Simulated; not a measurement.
# Magnetic state of Li2MnBr4 from several starts

Wanted: the moments of Li2MnBr4 and the energy of each order that was tried.

Calculated with an electronic-structure code; PBE with U = 4 eV on Mn d; plane-wave spin-polarised DFT, collinear, default PAW files, self-consistent single point.

Most raw output is cut from this account.

In doubt: couplings from runs with rigid moments are approximate, which bears on exchange couplings and what follows from them.

**1. Starting point**

It takes space group Imm2 (No. 44, orthorhombic). Conventional cell: a = 5.534 Å, b = 10.947 Å, c = 5.539 Å, α = 90.00°, β = 90.00°, γ = 90.00°. Nearest to Li lie 6 Br at 2.72 to 2.78 Å. Mn has 6 Br at 2.60 to 2.83 Å nearest. Br has 1 Mn at 2.60 Å and 4 Li at 2.77 to 2.78 Å nearest. Nearest to Br lie 2 Mn at 2.71 to 2.83 Å and 2 Li at 2.72 Å. Nearest to Br lie 2 Li at 2.75 Å and 2 Mn at 2.77 Å. Farther neighbours and most contacts between anions are not listed.

As a file:

```cif
data_structure
_symmetry_space_group_name_H-M 'Imm2'
_symmetry_Int_Tables_number 44
_cell_length_a 5.5344
_cell_length_b 10.9469
_cell_length_c 5.5393
_cell_angle_alpha 90.000
_cell_angle_beta 90.000
_cell_angle_gamma 90.000
_cell_volume 335.60
loop_
_atom_site_label
_atom_site_type_symbol
_atom_site_symmetry_multiplicity
_atom_site_Wyckoff_symbol
_atom_site_fract_x
_atom_site_fract_y
_atom_site_fract_z
_atom_site_occupancy
Li1 Li 4 d 0.00000 0.25158 0.50560 1
Mn1 Mn 2 b 0.50000 0.00000 0.49220 1
Br1 Br 4 d 0.00000 0.26233 0.00458 1
Br2 Br 2 b 0.50000 0.00000 0.00288 1
Br3 Br 2 a 0.00000 0.00000 0.50131 1
```

**2. Order 1, typed as ferro +**

The density is converged from the given moments; the state reached depends on that start.

All moments start parallel, the simplest order.

Input file input.yaml:

```yaml
crystal:
  lattice:
    - [-2.767214, 5.473449, 2.769659]
    - [2.767214, -5.473449, 2.769659]
    - [2.767214, 5.473449, -2.769659]
  atoms:
    - { symbol: Li, position: [0.757182, 0.505602, 0.25158] }
    - { symbol: Li, position: [0.254022, 0.505602, 0.74842] }
    - { symbol: Mn, position: [0.492197, 0.992197, 0.5], spin: 4.5 }
    - { symbol: Br, position: [0.266911, 0.004581, 0.26233] }
    - { symbol: Br, position: [0.742251, 0.004581, 0.73767] }
    - { symbol: Br, position: [0.002878, 0.502878, 0.5] }
    - { symbol: Br, position: [0.501307, 0.501307, 0.0] }
magnetization:
  spin_polarized: true
kpoints:
  mp_grid: { grid: [8, 8, 8] }
hamiltonian:
  xc: pbe
  hubbard:
    sites: [{ species: Mn, l: d, u_eff: 4.0 }]
    projectors: ortho-atomic
scf:
  occupations: { method: fermi_dirac, width: 0.1 }
checkpoint:
  write: ground.run
  compress: false
  write_wavefunctions: false
  write_every: 100000
```

Launch:

```bash
dft run input.yaml --threads 4 --pin off --max-ram 8192MiB --backend cpu --events-out ev --progress --plain --runs-dir out
```

Run time: 27 s. Hardware: 4 threads of Intel Xeon Platinum 8559C (Emerald Rapids), shared host; peak memory 1.2 GiB; 1.7 min of CPU time.

Site moment by atom:

```tsv
atom	site moment (μB)
Li1	0.00
Li2	0.00
Mn3	4.53
Br4	0.01
Br5	0.01
Br6	0.03
Br7	0.03
```

The run ends ferromagnetic, with moments up to 4.53 μB.

**3. Start 2: antiferro q=(0,0,1/2) +−**

Wavevectors q are in fractions of the reciprocal vectors of the first cell as typed.

Now an order with opposed moments, at the same cutoff and smearing.

The shells start from the occupation matrices of the lowest run so far, in the hope that the orders share one orbital state.

The cell is doubled to 14 atoms to hold this order.

Input file input.yaml:

```yaml
crystal:
  lattice:
    - [-2.767214, 5.473449, 2.769659]
    - [2.767214, -5.473449, 2.769659]
    - [5.534428, 10.946898, -5.539318]
  atoms:
    - { symbol: Li, position: [0.757182, 0.505602, 0.12579] }
    - { symbol: Li, position: [0.757182, 0.505602, 0.62579] }
    - { symbol: Li, position: [0.254022, 0.505602, 0.37421] }
    - { symbol: Li, position: [0.254022, 0.505602, 0.87421] }
    - { symbol: Mn, position: [0.492197, 0.992197, 0.25], spin: 4.5 }
    - { symbol: Mn, position: [0.492197, 0.992197, 0.75], spin: -4.5 }
    - { symbol: Br, position: [0.266911, 0.004581, 0.131165] }
    - { symbol: Br, position: [0.266911, 0.004581, 0.631165] }
    - { symbol: Br, position: [0.742251, 0.004581, 0.368835] }
    - { symbol: Br, position: [0.742251, 0.004581, 0.868835] }
    - { symbol: Br, position: [0.002878, 0.502878, 0.25] }
    - { symbol: Br, position: [0.002878, 0.502878, 0.75] }
    - { symbol: Br, position: [0.501307, 0.501307, 0.0] }
    - { symbol: Br, position: [0.501307, 0.501307, 0.5] }
magnetization:
  spin_polarized: true
kpoints:
  mp_grid: { grid: [8, 8, 4] }
hamiltonian:
  xc: pbe
  hubbard:
    occupation_matrices:
      a2_more:
        matrix:
          - [0.9953, 0.0, 0.0, -0.0006, 0.0]
          - [0.0, 0.998, 0.0, 0.0, 0.0]
          - [0.0, 0.0, 0.998, 0.0, 0.0]
          - [-0.0006, 0.0, 0.0, 0.9947, 0.0]
          - [0.0, 0.0, 0.0, 0.0, 0.998]
      a2_less:
        matrix:
          - [0.0847, 0.0, 0.0, 0.0173, 0.0]
          - [0.0, 0.0225, 0.0, 0.0, 0.0]
          - [0.0, 0.0, 0.0235, 0.0, 0.0]
          - [0.0173, 0.0, 0.0, 0.1049, 0.0]
          - [0.0, 0.0, 0.0, 0.0, 0.0231]
    sites:
      - { site: 4, l: d, u_eff: 4.0, starting_ns: [{ spin: up, occupation_matrix: a2_more }, { spin: down, occupation_matrix: a2_less }] }
      - { site: 5, l: d, u_eff: 4.0, starting_ns: [{ spin: up, occupation_matrix: a2_less }, { spin: down, occupation_matrix: a2_more }] }
    projectors: ortho-atomic
scf:
  occupations: { method: fermi_dirac, width: 0.1 }
  lower_state_search: "off"
checkpoint:
  write: ground.run
  compress: false
  write_wavefunctions: false
  write_every: 100000
output:
  write_density: true
  write_potential: true
  elf: true
  volumetric_format: npy
```

Wall time 61 s (4 threads); peak memory 2.7 GiB; 4 min of CPU time.

Site moment by atom:

```tsv
atom	site moment (μB)
Li1	0.00
Li2	0.00
Li3	0.00
Li4	0.00
Mn5	4.51
Mn6	-4.51
Br7	0.01
Br8	-0.01
Br9	0.01
Br10	-0.01
Br11	0.03
Br12	-0.03
Br13	0.00
Br14	0.00
```

The run ends antiferromagnetic, with moments up to 4.51 μB, 1.53 meV an atom below the first run in free energy.

**4. Start 3: antiferro q=(0,1/2,1/2) +−**

The shells start from the occupation matrices of the lowest run so far, in the hope that the orders share one orbital state.

The cell is doubled to 14 atoms to hold this order.

This run holds the same structure in another cell (b 6.730 → 13.459 Å, c 13.459 → 5.534 Å, α 131.4 → 65.7°, β 71.2 → 114.3°).

Input file input.yaml:

```yaml
crystal:
  lattice:
    - [-2.767214, 5.473449, 2.769659]
    - [5.534428, -10.946898, 5.539318]
    - [5.534428, 0.0, 0.0]
  atoms:
    - { symbol: Li, position: [0.757182, 0.127011, 0.25158] }
    - { symbol: Li, position: [0.757182, 0.627011, 0.25158] }
    - { symbol: Li, position: [0.254022, 0.878591, 0.74842] }
    - { symbol: Li, position: [0.254022, 0.378591, 0.74842] }
    - { symbol: Mn, position: [0.492197, 0.2460985, 0.5], spin: 4.5 }
    - { symbol: Mn, position: [0.492197, 0.7460985, 0.5], spin: -4.5 }
    - { symbol: Br, position: [0.266911, 0.8711255, 0.26233] }
    - { symbol: Br, position: [0.266911, 0.3711255, 0.26233] }
    - { symbol: Br, position: [0.742251, 0.6334555, 0.73767] }
    - { symbol: Br, position: [0.742251, 0.1334555, 0.73767] }
    - { symbol: Br, position: [0.002878, 0.001439, 0.5] }
    - { symbol: Br, position: [0.002878, 0.501439, 0.5] }
    - { symbol: Br, position: [0.501307, 0.2506535, 0.0] }
    - { symbol: Br, position: [0.501307, 0.7506535, 0.0] }
magnetization:
  spin_polarized: true
kpoints:
  mp_grid: { grid: [8, 4, 8] }
hamiltonian:
  xc: pbe
  hubbard:
    occupation_matrices:
      a2_more:
        matrix:
          - [0.9952, 0.0, 0.0, -0.0004, 0.0]
          - [0.0, 0.998, 0.0, 0.0, 0.0]
          - [0.0, 0.0, 0.998, 0.0, 0.0]
          - [-0.0004, 0.0, 0.0, 0.9941, 0.0]
          - [0.0, 0.0, 0.0, 0.0, 0.998]
      a2_less:
        matrix:
          - [0.0858, 0.0, 0.0, 0.0137, 0.0]
          - [0.0, 0.0228, 0.0, 0.0, 0.0]
          - [0.0, 0.0, 0.0234, 0.0, 0.0]
          - [0.0137, 0.0, 0.0, 0.1123, 0.0]
          - [0.0, 0.0, 0.0, 0.0, 0.0232]
    sites:
      - { site: 4, l: d, u_eff: 4.0, starting_ns: [{ spin: up, occupation_matrix: a2_more }, { spin: down, occupation_matrix: a2_less }] }
      - { site: 5, l: d, u_eff: 4.0, starting_ns: [{ spin: up, occupation_matrix: a2_less }, { spin: down, occupation_matrix: a2_more }] }
    projectors: ortho-atomic
scf:
  occupations: { method: fermi_dirac, width: 0.1 }
  lower_state_search: "off"
checkpoint:
  write: ground.run
  compress: false
  write_wavefunctions: false
  write_every: 100000
```

Run time: 61 s. Hardware: 4 threads; peak memory 2.7 GiB.

Site moment by atom:

```tsv
atom	site moment (μB)
Li1	0.00
Li2	0.00
Li3	0.00
Li4	0.00
Mn5	4.51
Mn6	-4.51
Br7	-0.01
Br8	0.01
Br9	-0.01
Br10	0.01
Br11	0.00
Br12	0.00
Br13	0.03
Br14	-0.03
```

The run ends antiferromagnetic, with moments up to 4.51 μB, 1.52 meV an atom below the first run in free energy.

**5. Run 4 (antiferro q=(0,1/2,0) +−)**

To compare like with like, the orbital state of the lowest run so far is carried over.

This order needs a doubled cell of 14 atoms.

This run holds the same structure in another cell (c 5.534 → 6.730 Å, α 65.7 → 131.4°, β 114.3 → 71.2°).

input.yaml, the sections that differ from step 4:

```yaml
crystal:
  lattice:
    - [-2.767214, 5.473449, 2.769659]
    - [5.534428, -10.946898, 5.539318]
    - [2.767214, 5.473449, -2.769659]
  atoms:
    - { symbol: Li, position: [0.757182, 0.252801, 0.25158] }
    - { symbol: Li, position: [0.757182, 0.752801, 0.25158] }
    - { symbol: Li, position: [0.254022, 0.252801, 0.74842] }
    - { symbol: Li, position: [0.254022, 0.752801, 0.74842] }
    - { symbol: Mn, position: [0.492197, 0.4960985, 0.5], spin: 4.5 }
    - { symbol: Mn, position: [0.492197, 0.9960985, 0.5], spin: -4.5 }
    - { symbol: Br, position: [0.266911, 0.0022905, 0.26233] }
    - { symbol: Br, position: [0.266911, 0.5022905, 0.26233] }
    - { symbol: Br, position: [0.742251, 0.0022905, 0.73767] }
    - { symbol: Br, position: [0.742251, 0.5022905, 0.73767] }
    - { symbol: Br, position: [0.002878, 0.251439, 0.5] }
    - { symbol: Br, position: [0.002878, 0.751439, 0.5] }
    - { symbol: Br, position: [0.501307, 0.2506535, 0.0] }
    - { symbol: Br, position: [0.501307, 0.7506535, 0.0] }
# magnetization, kpoints, hamiltonian, scf, checkpoint: as in step 4
```

Run time: 57 s. Hardware: 4 threads; peak memory 2.7 GiB.

The run ends antiferromagnetic, with moments up to 4.50 μB, 2.76 meV an atom below the first run in free energy.

**6. Order 5, typed as antiferro q=(0,0,1/2) +−**

The same order again, its shells started from the orbital state of the lowest run.

Input file input.yaml:

```yaml
crystal:
  lattice:
    - [-2.767214, 5.473449, 2.769659]
    - [2.767214, -5.473449, 2.769659]
    - [5.534428, 10.946898, -5.539318]
  atoms:
    - { symbol: Li, position: [0.757182, 0.505602, 0.12579] }
    - { symbol: Li, position: [0.757182, 0.505602, 0.62579] }
    - { symbol: Li, position: [0.254022, 0.505602, 0.37421] }
    - { symbol: Li, position: [0.254022, 0.505602, 0.87421] }
    - { symbol: Mn, position: [0.492197, 0.992197, 0.25], spin: 4.5 }
    - { symbol: Mn, position: [0.492197, 0.992197, 0.75], spin: -4.5 }
    - { symbol: Br, position: [0.266911, 0.004581, 0.131165] }
    - { symbol: Br, position: [0.266911, 0.004581, 0.631165] }
    - { symbol: Br, position: [0.742251, 0.004581, 0.368835] }
    - { symbol: Br, position: [0.742251, 0.004581, 0.868835] }
    - { symbol: Br, position: [0.002878, 0.502878, 0.25] }
    - { symbol: Br, position: [0.002878, 0.502878, 0.75] }
    - { symbol: Br, position: [0.501307, 0.501307, 0.0] }
    - { symbol: Br, position: [0.501307, 0.501307, 0.5] }
magnetization:
  spin_polarized: true
kpoints:
  mp_grid: { grid: [8, 8, 4] }
hamiltonian:
  xc: pbe
  hubbard:
    occupation_matrices:
      a2_more:
        matrix:
          - [0.9947, 0.0, 0.0, -0.0006, 0.0]
          - [0.0, 0.998, 0.0, 0.0, 0.0]
          - [0.0, 0.0, 0.998, 0.0, 0.0]
          - [-0.0006, 0.0, 0.0, 0.994, 0.0]
          - [0.0, 0.0, 0.0, 0.0, 0.998]
      a2_less:
        matrix:
          - [0.0942, 0.0, 0.0, 0.0146, 0.0]
          - [0.0, 0.0229, 0.0, 0.0, 0.0]
          - [0.0, 0.0, 0.0234, 0.0, 0.0]
          - [0.0146, 0.0, 0.0, 0.1114, 0.0]
          - [0.0, 0.0, 0.0, 0.0, 0.0231]
    sites:
      - { site: 4, l: d, u_eff: 4.0, starting_ns: [{ spin: up, occupation_matrix: a2_more }, { spin: down, occupation_matrix: a2_less }] }
      - { site: 5, l: d, u_eff: 4.0, starting_ns: [{ spin: up, occupation_matrix: a2_less }, { spin: down, occupation_matrix: a2_more }] }
    projectors: ortho-atomic
scf:
  occupations: { method: fermi_dirac, width: 0.1 }
  lower_state_search: "off"
checkpoint:
  write: ground.run
  compress: false
  write_wavefunctions: false
  write_every: 100000
```

Run time: 57 s. Hardware: 4 threads; peak memory 2.7 GiB.

The run ends antiferromagnetic, with moments up to 4.51 μB, 1.53 meV an atom below the first run in free energy.

It ends on the same state as the earlier run of this order.

**7. Run 6 (antiferro q=(0,1/2,1/2) +−)**

The same order again, its shells started from the orbital state of the lowest run.

input.yaml, the sections that differ from step 6:

```yaml
crystal:
  lattice:
    - [-2.767214, 5.473449, 2.769659]
    - [5.534428, -10.946898, 5.539318]
    - [5.534428, 0.0, 0.0]
  atoms:
    - { symbol: Li, position: [0.757182, 0.127011, 0.25158] }
    - { symbol: Li, position: [0.757182, 0.627011, 0.25158] }
    - { symbol: Li, position: [0.254022, 0.878591, 0.74842] }
    - { symbol: Li, position: [0.254022, 0.378591, 0.74842] }
    - { symbol: Mn, position: [0.492197, 0.2460985, 0.5], spin: 4.5 }
    - { symbol: Mn, position: [0.492197, 0.7460985, 0.5], spin: -4.5 }
    - { symbol: Br, position: [0.266911, 0.8711255, 0.26233] }
    - { symbol: Br, position: [0.266911, 0.3711255, 0.26233] }
    - { symbol: Br, position: [0.742251, 0.6334555, 0.73767] }
    - { symbol: Br, position: [0.742251, 0.1334555, 0.73767] }
    - { symbol: Br, position: [0.002878, 0.001439, 0.5] }
    - { symbol: Br, position: [0.002878, 0.501439, 0.5] }
    - { symbol: Br, position: [0.501307, 0.2506535, 0.0] }
    - { symbol: Br, position: [0.501307, 0.7506535, 0.0] }
kpoints:
  mp_grid: { grid: [8, 4, 8] }
# magnetization, hamiltonian, scf, checkpoint: as in step 6
```

Elapsed: 63 s, on 4 threads; peak memory 2.7 GiB; 4 min of CPU time.

The run ends antiferromagnetic, with moments up to 4.51 μB, 1.52 meV an atom below the first run in free energy.

It ends on the same state as the earlier run of this order.

**8. Run 7 (ferro +)**

An open shell under U can end in several orbital states, so this order is run again from the occupation matrices of the lowest run so far.

Input file input.yaml:

```yaml
crystal:
  lattice:
    - [-2.767214, 5.473449, 2.769659]
    - [2.767214, -5.473449, 2.769659]
    - [2.767214, 5.473449, -2.769659]
  atoms:
    - { symbol: Li, position: [0.757182, 0.505602, 0.25158] }
    - { symbol: Li, position: [0.254022, 0.505602, 0.74842] }
    - { symbol: Mn, position: [0.492197, 0.992197, 0.5], spin: 4.5 }
    - { symbol: Br, position: [0.266911, 0.004581, 0.26233] }
    - { symbol: Br, position: [0.742251, 0.004581, 0.73767] }
    - { symbol: Br, position: [0.002878, 0.502878, 0.5] }
    - { symbol: Br, position: [0.501307, 0.501307, 0.0] }
magnetization:
  spin_polarized: true
kpoints:
  mp_grid: { grid: [8, 8, 8] }
hamiltonian:
  xc: pbe
  hubbard:
    occupation_matrices:
      a2_more:
        matrix:
          - [0.9947, 0.0, 0.0, -0.0006, 0.0]
          - [0.0, 0.998, 0.0, 0.0, 0.0]
          - [0.0, 0.0, 0.998, 0.0, 0.0]
          - [-0.0006, 0.0, 0.0, 0.994, 0.0]
          - [0.0, 0.0, 0.0, 0.0, 0.998]
      a2_less:
        matrix:
          - [0.0942, 0.0, 0.0, 0.0146, 0.0]
          - [0.0, 0.0229, 0.0, 0.0, 0.0]
          - [0.0, 0.0, 0.0234, 0.0, 0.0]
          - [0.0146, 0.0, 0.0, 0.1114, 0.0]
          - [0.0, 0.0, 0.0, 0.0, 0.0231]
    sites:
      - { site: 2, l: d, u_eff: 4.0, starting_ns: [{ spin: up, occupation_matrix: a2_more }, { spin: down, occupation_matrix: a2_less }] }
    projectors: ortho-atomic
scf:
  occupations: { method: fermi_dirac, width: 0.1 }
  lower_state_search: "off"
checkpoint:
  write: ground.run
  compress: false
  write_wavefunctions: false
  write_every: 100000
```

It took 30 s on 4 threads; peak memory 1.2 GiB; 1.8 min of CPU time.

The run ends ferromagnetic, with moments up to 4.53 μB.

It ends on the same state as the earlier run of this order.

**9. Ranking**

Lowest of the starts tried; no proof of the ground state. Ranking, by row:

```tsv
typed order	final state	order kept	energy over the lowest (meV an atom)	energy (meV a magnetic atom)	largest moment (μB)	net moment (μB a cell)	atoms
antiferro q=(0,1/2,0) +-	antiferromagnetic	yes	0	0	4.497	0	14
antiferro q=(0,0,1/2) +-	antiferromagnetic	yes	1.234	8.637	4.51	0	14
antiferro q=(0,1/2,1/2) +-	antiferromagnetic	yes	1.241	8.686	4.511	0	14
ferro +	ferromagnetic	yes	2.763	19.34	4.526	5	7
```

**10. Check by the couplings**

Couplings from a run on the lowest state (rigid moments), the nearest shells, then any above a tenth of the largest J:

```tsv
pair	distance (Å)	mean J (meV)	range within the shell (meV)
Mn–Mn	5.53	-2.57	0.021
Mn–Mn	6.73	-0.0160	0
Mn–Mn	7.83	-0.115	0
Mn–Mn	10.32	-3.6e-4	0
```

With E = −Σ J e·e over ordered pairs, summed pair by pair out to 10.95 Å, the orders cost (meV a magnetic atom):

```tsv
typed order	self-consistent	from the couplings
antiferro q=(0,1/2,0) +-	0.0	0.0
antiferro q=(0,0,1/2) +-	8.6	9.3
antiferro q=(0,1/2,1/2) +-	8.7	9.4
ferro +	19.3	20.7
```

**11. What came out**

```
lowest state found                : antiferromagnetic (typed antiferro q=(0,1/2,0) +−)
largest site moment in that state : 4.50 μB
net moment a cell in that state   : 0 μB
next state                        : antiferromagnetic, 8.64 meV a magnetic atom higher
```

What this shows: Of the runs that finished, the antiferromagnetic state from the start «antiferro q=(0,1/2,0) +−» lies lowest, with moments up to 4.50 μB, 8.6 meV a magnetic atom below the next, another antiferromagnetic state. The moments on Mn change by no more than 1 % between the orders, so they keep their size. A coupling run on the lowest state with moments reads a negative rotation (-0.041 meV a cell at q = (-0.50, 0.00, -0.50) of its cell, a point of a coarse mesh), so another order, collinear or not, may lie lower; for orders in the ranking the self-consistent energies outweigh this reading. The couplings rank the orders as the self-consistent runs do; the largest miss is 1.32 meV, on an order at 19.3 meV.

**Limits.** Only 4 distinct collinear end states were compared; further patterns, canted and longer-period orders are not in the ranking. The cell is a computed entry of a database, at its computed volume; whether it is the phase that this substance takes at low temperature was not checked, so the results belong to this structure alone. The program's own search for lower states was off in the run that this rests on.

[Logs and program files are shortened in this print: banners, set-up blocks, solver, clock and traceback lines can be left out without a mark of their own.]

[Logs are printed without paths, hosts, clocks, repeated set-up lines and the standing remarks that a program may print on its own settings, such as how far it seeks lower states.]

[Hosts, paths, dates, database ids (printed as entryN), source tags and the programs' standing remarks are cut or masked in the printed files.]

[Where a cell is said to come from a database of computed structures, the database is the Materials Project.]
